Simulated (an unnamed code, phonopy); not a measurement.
## BP: gap against volume, fitted and tested on a withheld row

System: BP, 1 B and 1 P in the cell, space group F-43m. From the study “BP (F-43m): a volume series of phonon spectra”.

Method: DFT LDA, scalar-relativistic, plane waves, PAW (unnamed code). Settings shared by all rows: cutoff 420 eV.

Computed values, one withheld:

```csv
volume (Å³/atom),gap (eV)
10.979,1.105
11.148,1.125
11.318,1.145
11.488,1.163
11.658,?
11.884,1.205
```

**Question.** What gap should the row at volume = 11.658 Å³/atom hold? Fit a suitable law to the other rows.

**Law.** While the same band edges bound the gap, it moves smoothly with the deformation; a parabola in u = ln(V/11.488) holds the slope and its change. In symbols, E_g = c0 + c1 u + c2 u², with gap in eV.

**Fit.** Least squares on 5 rows gives c0 = 1.16339, c1 = 1.25217 and c2 = -0.7743.

```csv
volume (Å³/atom),u,computed,fit,computed − fit
10.979,-0.045319,1.105,1.1051,-0.0001
11.148,-0.030043,1.125,1.1251,-0.0001
11.318,-0.014909,1.145,1.1445,0.0005
11.488,0,1.163,1.1634,-0.0004
11.884,0.03389,1.205,1.2049,0.0001
```

The slope at u = 0 is 1.25 eV per unit of ln V, the volume deformation potential of the gap.

**Prediction.** At volume = 11.658 Å³/atom, u = 0.01469, so the law predicts 1.1816 eV. The computed value is 1.182 eV, within one unit of its last digit of the prediction. The row lies between fitted rows, so this is an interpolation. The miss is of the size of the rounding of the printed values.

Measured cost of this study's runs, whether or not they are used above (unnamed code, LDA, BP, 2 atoms, cutoff 420 eV), all on 4 threads of Arm Neoverse V2, shared host:

| run | k-mesh | q-mesh | runs | wall time |
| --- | --- | --- | --- | --- |
| SCF | 6×6×6 | – | 1 | 0.24 s |
| cell relaxation | 10×10×10 | – | 1 | 1.8 s |
| cell relaxation | 12×12×12 | – | 1 | 1.8 s |
| DFPT phonons | 12×12×12 | 4×4×4 | 6 | 47 to 49 s each |
| SCF | 12×12×12 | – | 5 | 0.46 to 0.6 s each |

[Logs are printed without paths, hosts, clocks, repeated set-up lines and the standing remarks that a program may print on its own settings, such as how far it seeks lower states.]

[Hosts, paths, dates, database ids (printed as entryN), source tags and the programs' standing remarks are cut or masked in the printed files.]

[A step with changed settings may run another functional than the one named; its input shows which.]
